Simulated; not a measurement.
# Charge state −1 of Mg_V in LiMgVO4 (Cmcm), part 2 of 2

How does the lattice of LiMgVO4 (Cmcm) respond to Mg_V at charge −1, and which states lie at the filling edge? The model is a cell of 56 host atoms with 1 V taken out and 1 Mg put in.

Plane-wave PAW DFT, PBEsol; relaxation and single points of a defect supercell at fixed charge in a uniform background.

So far: Starting point; Relaxing the atoms, PBEsol.

**3. Single point on the relaxed structure**

Level of this step: plane-wave PAW DFT, PBEsol; single point of a charged defect supercell on the structure relaxed with PBEsol.

The relaxed structure is kept and the sampling changed to a 2×2×2 shifted mesh. This run also reports how far each state near the gap is spread, and the spin density at the nuclei.

The sampling is now a 2×2×2 shifted mesh.

qm1_M2.point/input.yaml reads:

```yaml
crystal:
  checkpoint: "../qm1_M2.relax.run"
  host: checkpoint
total_charge: -1
basis:
  ecutwfc: 420
  xc_grid: 2
hamiltonian:
  xc: pbesol
kpoints:
  mp_grid: { grid: [2, 2, 2], shift: [0.5, 0.5, 0.5] }
magnetization:
  spin_polarized: true
  initial_magnetization: 2
  spin_locking: { lock_magnetization: hard }
scf:
  occupations: { method: fermi_dirac, width: 0.01 }
  max_iter: 60
output:
  forces: true
  eigenvalues: true
  charged_corrections:
    epsilon: [3.63, 3.69, 3.6]
    static_epsilon: [12.15, 8.58, 7.38]
    defect_position: [0.697656, 0.552344, 0.447656]
  eigenstates: { localisation: true }
  populations: true
  efg: {}
  band_densities: [{ bands: [v1, v1] }, { bands: [c1, c1] }]
  write_density: true
  write_potential: true
  volumetric_format: npy
  elf: true
checkpoint:
  read: "../qm1_M2.relax.run"
  write: "../qm1_M2.point.run"
  compress: false
  write_wavefunctions: false
  write_every: 100000
```

Command:

```console
> dft run input.yaml --threads 4 --pin off --max-ram 7536MiB --backend cpu --events-out ev --progress --plain --runs-dir out
```

Numbers of over 12 decimals in the logs are rounded to 6 here.

What it wrote:

```text
[...]
crystal.checkpoint: the structure is that of <dir>, a `relax` run, at its step 7: its result, under pbesol at a charge of -1 e; 56 atoms read, 0 with a starting moment; crystal.structure_sha256 for this input is
[...]
Crystal: 56 atoms, lattice volume = 599.453 Å³
Basis set: ecut = 420 eV, 11639 PW (Γ), exchange–correlation on 144×120×144 points (8 copies of the dense FFT grid, shifted against one another)
Bands: 256, of which v1, the nominal top of the filled ones, is band 199 counted from 1 (198 counted from 0)
Symmetry: 1 space group operations
[...]
k-points: 4 of 8 (time reversal used)
[...]
Stability of the state it starts from, as read at its close in the collinear treatment: not read negative (Ritz values of 1 − χ₀K, real part plus size of imaginary part, from 1.1 to 1.2, by its mixing steps under no symmetry); [...]
Starting moments: Σ|m| = 2 μB on 56 of 56 sites; this step starts from the density that it was given
[...]
iter 1 solved again at ethr=1.65e-6 eV; its pass at ethr=3.10e-3 eV (dr2=6.58e-3 eV) is discarded
[...]
SCF iter   9: F=-57024.121568 eV  HF=-57024.121568 eV  |F-HF|=3.18e-8  |Δ(HF+E_count)|=   3.91e-8  Δρ=1.69e-6 (↑1.69e-6 ↓1.68e-6)  dr2=5.93e-8  dr2_m=3.05e-9  M=2.000 μB ∫|m|=2.172 μB  ethr=2.51e-11  ⟨swp⟩=6.0  Hψ=10963  notcnv=0
SCF 1 converged in 9 iterations: F = -57024.121568 eV  dr2 = 5.93e-8
[...]
SCF converged after 9 iterations
[...]
Magnetization: 2.0000 μB (200.0000 up, 198.0000 down)
Absolute magnetization: 2.1757 μB (∫|ρ↑−ρ↓|, with the PAW one-centre terms)
[...]
Per-site moments (μB) at R_I (Å): [(0.000187127, 0.783258), (-0.00142894, 0.761869), (-0.00143498, 0.762016), [... 53 left out ...]
Free energy (F): -57024.121568 eV
[...]
Internal energy: -57024.121568 eV  (E = F + TS)
E sigma→0 (E₀):  -57024.121568 eV
Entropy (-TS):   -0.000000 eV (-0.000 meV/atom)
Fermi energy:    5.759052 (↑ 6.946165, ↓ 5.759052) eV
[...]
--- Forces (eV/Å), atoms counted from 1 ---
  atom   1  Li     0.00143332    -0.00362936    -0.00061837
  atom   2  Li     0.00674353    -0.00043005     0.00601609
  atom   3  Li     0.00137129    -0.00002004    -0.01230733
  [... 1 atom left out ...]
  atom   5  Li     0.00026299     0.00707159     0.00168806
  [... 1 atom left out ...]
  atom   7  Li    -0.00024920    -0.00864042     0.00406806
  atom   8  Li    -0.00097515     0.00385343     0.00338126
  [... 14 atoms left out ...]
  atom  23  Mg     0.01010493     0.01202645     0.00391013
  [... 7 atoms left out ...]
  atom  31  O     -0.01614128    -0.00827495    -0.00922645
  [... 7 atoms left out ...]
  atom  39  O     -0.00322639     0.00664216     0.00421812
  [... 4 atoms left out ...]
  atom  44  O      0.00387687     0.00060536    -0.00782846
  [... 7 atoms left out ...]
  atom  52  O      0.01497794    -0.00673442    -0.00157689
  [... 4 atoms left out ...]
  max |Σ_I F_I| component: 2.23e-5 eV/Å
--- PAW observables at the nuclei: V_zz in 10²¹ V/m², potentials from the cell's mean, atoms counted from 1 ---
  [... 2 lines on atoms farther from the defect left out ...]
  atom   2  Li V_zz =    -0.197188   η = 0.4507   by run symmetry: allowed
            electrostatic potential = -169.313169 V   contact ρ = 93.110566 e/Å³   contact ρ_s (e/Å³): all electrons -0.019354, valence -0.019260
  atom   3  Li V_zz =    -0.195697   η = 0.4578   by run symmetry: allowed
[...]
atom   5  Li V_zz =    -0.170581   η = 0.2541   by run symmetry: allowed
[...]
atom   7  Li V_zz =    -0.075100   η = 0.4109   by run symmetry: allowed
[...]
atom   8  Li V_zz =    -0.170708   η = 0.2556   by run symmetry: allowed
[...]
atom  23  Mg V_zz =    +0.390796   η = 0.4640   by run symmetry: allowed
[...]
atom  31  O  V_zz =    +2.014510   η = 0.7466   by run symmetry: allowed
[...]
atom  39  O  V_zz =   +20.260979   η = 0.0523   by run symmetry: allowed
[...]
atom  44  O  V_zz =   +20.202005   η = 0.0518   by run symmetry: allowed
[...]
atom  52  O  V_zz =    +2.077826   η = 0.7201   by run symmetry: allowed
[...]
F Makov-Payne    = n/a  (the rows are of the electrons' constant alone; dft place-levels tells what screens the charge)
[...]
--- Band table (eV; the first three rows and the last of 8) ---
[...]
[... further k-points left out ...]
--- Löwdin populations: 56 sites ---
  site symbol       q [e]    m [muB]
     0     Li      2.2943     0.0001
     1     Li      2.2955    -0.0037
     2     Li      2.2955    -0.0037
  [... 1 atom left out ...]
     4     Li      2.2971    -0.0031
  [... 1 atom left out ...]
     6     Li      2.3080    -0.0017
     7     Li      2.2971    -0.0031
  [... 14 atoms left out ...]
    22     Mg      8.4199    -0.0116
  [... 7 atoms left out ...]
    30      O      7.2971     0.1378
  [... 7 atoms left out ...]
    38      O      6.8884     0.7660
  [... 4 atoms left out ...]
    43      O      6.8902     0.7636
  [... 7 atoms left out ...]
    51      O      7.2951     0.1407
  [... 4 atoms left out ...]
  spilling = 0.005799 (of n_electrons = 398.000000)
--- Band densities, each state counted as filled ---
  window                                       electrons  max residual (eV)  cut levels
  bands: [v1, v1]                    1.000000 + 1.000000             1.6e-5           0
  bands: [c1, c1]                    1.000000 + 1.000000             1.6e-5           0
```

Run time: 2.1 min. Hardware: 4 threads of Arm Neoverse V1, shared host; peak memory 3.4 GiB; 7.7 min of CPU time.

Reading the cycles: dr2 is the Hartree energy of the density residual (eV), the measure of convergence; HF is the Harris–Foulkes estimate of the energy, which meets the free energy F at convergence.

Under PBEsol at a 2×2×2 shifted mesh the largest force component on this structure is 0.04 eV/Å.

From eigenstates.tsv, first k-point; energies on the run's zero. The participation number counts the atoms that a state is spread over, of 56; bands count from 0.

```csv
spin,band,energy (eV),occupation,participation,largest share on,share
down,192,4.912,1.00,4.8,O39,0.32
down,193,5.191,1.00,5.8,O52,0.31
down,194,5.219,1.00,4.7,O31,0.35
down,195,5.322,1.00,5.0,O31,0.31
down,196,5.519,1.00,4.3,O31,0.36
down,197,5.586,1.00,4.0,O52,0.37
down,198,5.938,0.00,3.9,O44,0.38
down,199,6.023,0.00,4.5,O39,0.35
down,200,8.487,0.00,8.9,V20,0.22
down,201,8.636,0.00,6.9,V20,0.34
down,202,8.646,0.00,11.3,V17,0.21
up,194,4.801,1.00,22.5,O25,0.10
up,195,5.035,1.00,4.8,O31,0.33
up,196,5.156,1.00,4.6,O52,0.34
up,197,5.221,1.00,4.2,O52,0.35
up,198,5.312,1.00,4.2,O31,0.37
up,199,5.394,1.00,3.5,O52,0.39
up,200,8.483,0.00,8.7,V20,0.23
up,201,8.610,0.00,4.6,V20,0.44
up,202,8.622,0.00,5.7,V17,0.39
up,203,8.644,0.00,12.7,V24,0.14
up,204,8.651,0.00,5.8,V17,0.31
```

Under PBEsol at the first k-point of a 2×2×2 shifted mesh, the highest filled state is spin down, spread over 4 of 56 atoms, and the lowest empty one, 0.35 eV above it, is spin down, spread over 4 of 56 atoms.

Valence electrons by atom (Löwdin), nearest atoms first, with the excess over far atoms of the same element, which can also hold differences between inequivalent host sites (the log counts sites from 0):

```csv
atom,distance from the centre (Å),electrons,excess
Mg23,0.02,8.420,0.012
O31,1.91,7.297,0.464
O52,1.92,7.295,0.462
O44,1.92,6.890,0.057
O39,1.92,6.888,0.055
Li7,2.53,2.308,0.015
Li2,3.18,2.295,0.002
Li3,3.18,2.295,0.002
```

The largest moments in the atoms' spheres: O39 0.60, O44 0.60, O52 0.11, O31 0.11, O53 0.04, O27 0.04 μB.

Contact couplings A = (2/3) μ0 ge μB gN μN ρs / (2S h), for each element's most abundant magnetic isotope:

```csv
atom,isotope,distance from the centre (Å),contact spin density (e/Å³),A (MHz)
O39,17O,1.92,0.214,-9.6
O44,17O,1.92,0.212,-9.5
Mg23,25Mg,0.02,-0.235,4.8
Li3,7Li,3.18,-0.0194,-2.5
Li2,7Li,3.18,-0.0194,-2.5
Mg10,25Mg,3.44,-0.0903,1.8
Mg16,25Mg,3.44,-0.0902,1.8
V20,51V,4.57,-0.0168,-1.5
O53,17O,3.35,0.0320,-1.4
O27,17O,3.35,0.0310,-1.4
```

Spin density in the ac plane at fractional y = 0.552, through the centre, with atoms of Mg and V and O within 0.45 Å of it.

Ten even steps from '0' (-0.01 e/Å³) to '9' (0.49 e/Å³), each cell a mean:
```
000000000000000000000000000000
000000000000000000000000000000
000000000001000000000000000000
000000000000100000000000000000
000000000000000000000000000000
000000000000000000000000000000
000000000000000000000000000000
000000000000000000000000000000
000000000000000000000000000000
000000000000000000000000000000
000000000000000000000000000000
000000000000000000000000000000
000000000000000000000000000000
000000000000000000000000001000
000000000000000000000000003851
000000000000000000000000002794
100000000000000000000000000133
100000000000000000000000000001
000000000000000000000110000000
000000000000000000000000000000
000000000000000000000000000000
000000000000000000000000000000
000000000000000000000000000000
000000000000000000000000000000
```
Columns run along a (10.6 Å), rows up along c (10.2 Å). Atoms in or near the plane, at fractional coordinates: Mg at (0.99, 0.01), Mg at (0.00, 0.50), Mg at (0.70, 0.45), V at (0.70, 0.95), O at (0.36, 0.88), O at (0.75, 0.76), O at (0.25, 0.24), O at (0.24, 0.74), O at (0.87, 0.89).

ELF in the ac plane at fractional y = 0.552, through the centre, with atoms of Mg and V and O within 0.45 Å of it. It is the smooth field of the valence electrons, not physical close to the nuclei.

Values, 13 rows by 16 columns, each cell a mean:
```
0.30 0.05 0.04 0.09 0.46 0.62 0.51 0.18 0.05 0.12 0.64 0.70 0.45 0.78 0.61 0.25
0.09 0.17 0.38 0.18 0.26 0.73 0.78 0.65 0.12 0.21 0.39 0.50 0.45 0.55 0.79 0.68
0.22 0.28 0.78 0.77 0.41 0.23 0.61 0.68 0.29 0.12 0.69 0.75 0.49 0.21 0.55 0.66
0.06 0.08 0.53 0.76 0.79 0.42 0.07 0.12 0.09 0.03 0.28 0.75 0.81 0.60 0.12 0.09
0.13 0.21 0.10 0.33 0.61 0.61 0.13 0.04 0.05 0.07 0.05 0.17 0.49 0.58 0.16 0.03
0.08 0.22 0.17 0.13 0.21 0.15 0.09 0.05 0.07 0.04 0.07 0.04 0.11 0.10 0.08 0.20
0.32 0.06 0.08 0.11 0.31 0.33 0.19 0.05 0.06 0.07 0.36 0.26 0.33 0.69 0.40 0.32
0.19 0.07 0.08 0.07 0.46 0.76 0.74 0.39 0.05 0.11 0.20 0.31 0.27 0.70 0.84 0.56
0.36 0.16 0.63 0.53 0.20 0.50 0.78 0.70 0.16 0.22 0.65 0.49 0.20 0.22 0.65 0.71
0.17 0.09 0.62 0.79 0.72 0.25 0.23 0.31 0.12 0.08 0.60 0.82 0.77 0.37 0.12 0.22
0.11 0.12 0.19 0.62 0.78 0.69 0.12 0.03 0.06 0.07 0.15 0.58 0.79 0.71 0.20 0.04
0.13 0.35 0.16 0.12 0.30 0.45 0.20 0.04 0.09 0.13 0.08 0.07 0.26 0.35 0.10 0.06
0.16 0.11 0.18 0.10 0.23 0.14 0.08 0.04 0.07 0.19 0.49 0.25 0.29 0.27 0.16 0.38
```
Columns run along a (10.6 Å), rows up along c (10.2 Å). Atoms in or near the plane, at fractional coordinates: Mg at (0.99, 0.01), Mg at (0.00, 0.50), Mg at (0.70, 0.45), V at (0.70, 0.95), O at (0.36, 0.88), O at (0.75, 0.76), O at (0.25, 0.24), O at (0.24, 0.74), O at (0.87, 0.89).

ELF of down spins in the ac plane at fractional y = 0.552, through the centre, with atoms of Mg and V and O within 0.45 Å of it. It is the smooth field of the valence electrons, not physical close to the nuclei.

Values, 13 rows by 16 columns, each cell a mean:
```
0.30 0.05 0.04 0.09 0.46 0.62 0.52 0.18 0.05 0.12 0.64 0.70 0.45 0.78 0.61 0.25
0.09 0.17 0.38 0.18 0.26 0.73 0.77 0.65 0.12 0.21 0.40 0.50 0.45 0.55 0.79 0.68
0.22 0.28 0.78 0.77 0.41 0.23 0.61 0.69 0.30 0.12 0.69 0.75 0.49 0.21 0.55 0.66
0.06 0.08 0.53 0.76 0.79 0.42 0.07 0.14 0.11 0.04 0.29 0.75 0.81 0.60 0.12 0.09
0.13 0.21 0.10 0.33 0.61 0.61 0.13 0.04 0.06 0.07 0.05 0.17 0.50 0.58 0.16 0.03
0.08 0.22 0.17 0.13 0.21 0.15 0.09 0.05 0.07 0.05 0.07 0.04 0.11 0.11 0.08 0.20
0.32 0.06 0.08 0.11 0.31 0.33 0.19 0.05 0.06 0.07 0.36 0.25 0.36 0.74 0.43 0.32
0.19 0.07 0.08 0.07 0.46 0.76 0.74 0.39 0.05 0.12 0.20 0.31 0.27 0.74 0.86 0.58
0.31 0.16 0.63 0.53 0.20 0.50 0.78 0.70 0.17 0.22 0.65 0.49 0.20 0.22 0.51 0.46
0.09 0.10 0.63 0.79 0.72 0.25 0.23 0.31 0.13 0.07 0.58 0.82 0.77 0.37 0.11 0.10
0.13 0.14 0.19 0.61 0.78 0.69 0.12 0.03 0.06 0.07 0.14 0.55 0.79 0.72 0.21 0.05
0.14 0.35 0.16 0.12 0.31 0.45 0.20 0.05 0.09 0.14 0.08 0.07 0.25 0.35 0.10 0.06
0.16 0.11 0.18 0.10 0.23 0.14 0.08 0.04 0.07 0.19 0.49 0.25 0.30 0.27 0.16 0.38
```
Columns run along a (10.6 Å), rows up along c (10.2 Å). Atoms in or near the plane, at fractional coordinates: Mg at (0.99, 0.01), Mg at (0.00, 0.50), Mg at (0.70, 0.45), V at (0.70, 0.95), O at (0.36, 0.88), O at (0.75, 0.76), O at (0.25, 0.24), O at (0.24, 0.74), O at (0.87, 0.89).

From the caveats of place-levels on the PBEsol run of this state at a 2×2×2 shifted mesh, each cut to its opening words:

- charge −1 (2 μB): it parts from the run at its places by a charge that spreads by about 1.6 Å along one vector (1.3 Å or more is wide), by the spins about the atoms, where the [...]
- charge −1 (2 μB): its alignment with the host at atomic sites is doubtful: the mean over the far sites moves by -0.1026 eV from their farther parts to their nearer, more than [...]
- charge −1 (2 μB): its displacements don't fall off away from the defect: farther atoms stand 0.026 Å off the host's places

**4. Summary of results**

| Item | Value |
| --- | --- |
| charge | −1 |
| total moment | 2.00 μB, locked in the input |
| energy gained in the first finished relaxation of this state as set up | 2.99 eV, from the randomly displaced start |
| largest displacement from the ideal sites | 0.25 Å |
| neighbours of Mg23 | O 1.90, O 1.90, O 1.93, O 1.93, Li 2.51, Li 3.18, Li 3.18, Li 3.20, Li 3.20 Å |
| move of Mg23 off its site | 0.02 Å |
| highest filled state at the first k-point | spin down, spread over 4 of 56 atoms |
| lowest empty state at the first k-point | 0.35 eV above it, spin down, spread over 4 of 56 atoms |
| largest moment in an atom's sphere | 0.60 μB on O39; 1 other comes within a tenth of that |

At charge −1 the cell relaxes by 2.99 eV from its start (a figure that depends in part on that start) in its first finished relaxation; after the last one (PBEsol) atoms stand up to 0.25 Å from the ideal sites; at the first k-point the highest filled state is spread over 4 of 56 atoms and the lowest empty one lies 0.35 eV above it. place-levels (PBEsol) holds charge −1 at 2 μB (lowest) and 0 μB (0.65 eV over the lowest), and puts (0/−1) at 0.56 eV and (−1/−2) at 1.63 eV above the valence top, with a gap of 3.41 eV. The energy fell by 2.991 eV from the randomly displaced start; against the sites as typed, O39 ends farthest off, by 0.25 Å, once the mean shift is taken out. Against a neutral run at the same places, place-levels reads the difference in charge as wide (1.56 Å where it is widest against the cell, wide from 1.30 Å); the carrier so read can be that of either run. Keep in mind: the images are only 8.4 Å apart; PBEsol makes the gap too small and tends to spread out bound carriers.

[Logs are printed without paths, hosts, clocks, repeated set-up lines and the standing remarks that a program may print on its own settings, such as how far it seeks lower states.]

[Hosts, paths, dates, database ids (printed as entryN), source tags and the programs' standing remarks are cut or masked in the printed files.]

[A defect's name tells the site on which it was built; relaxed atoms can leave that site.]

[For some hosts the program warned that the k-mesh of the response run may be too coarse for force constants and the static dielectric constant; such warnings are not shown here.]
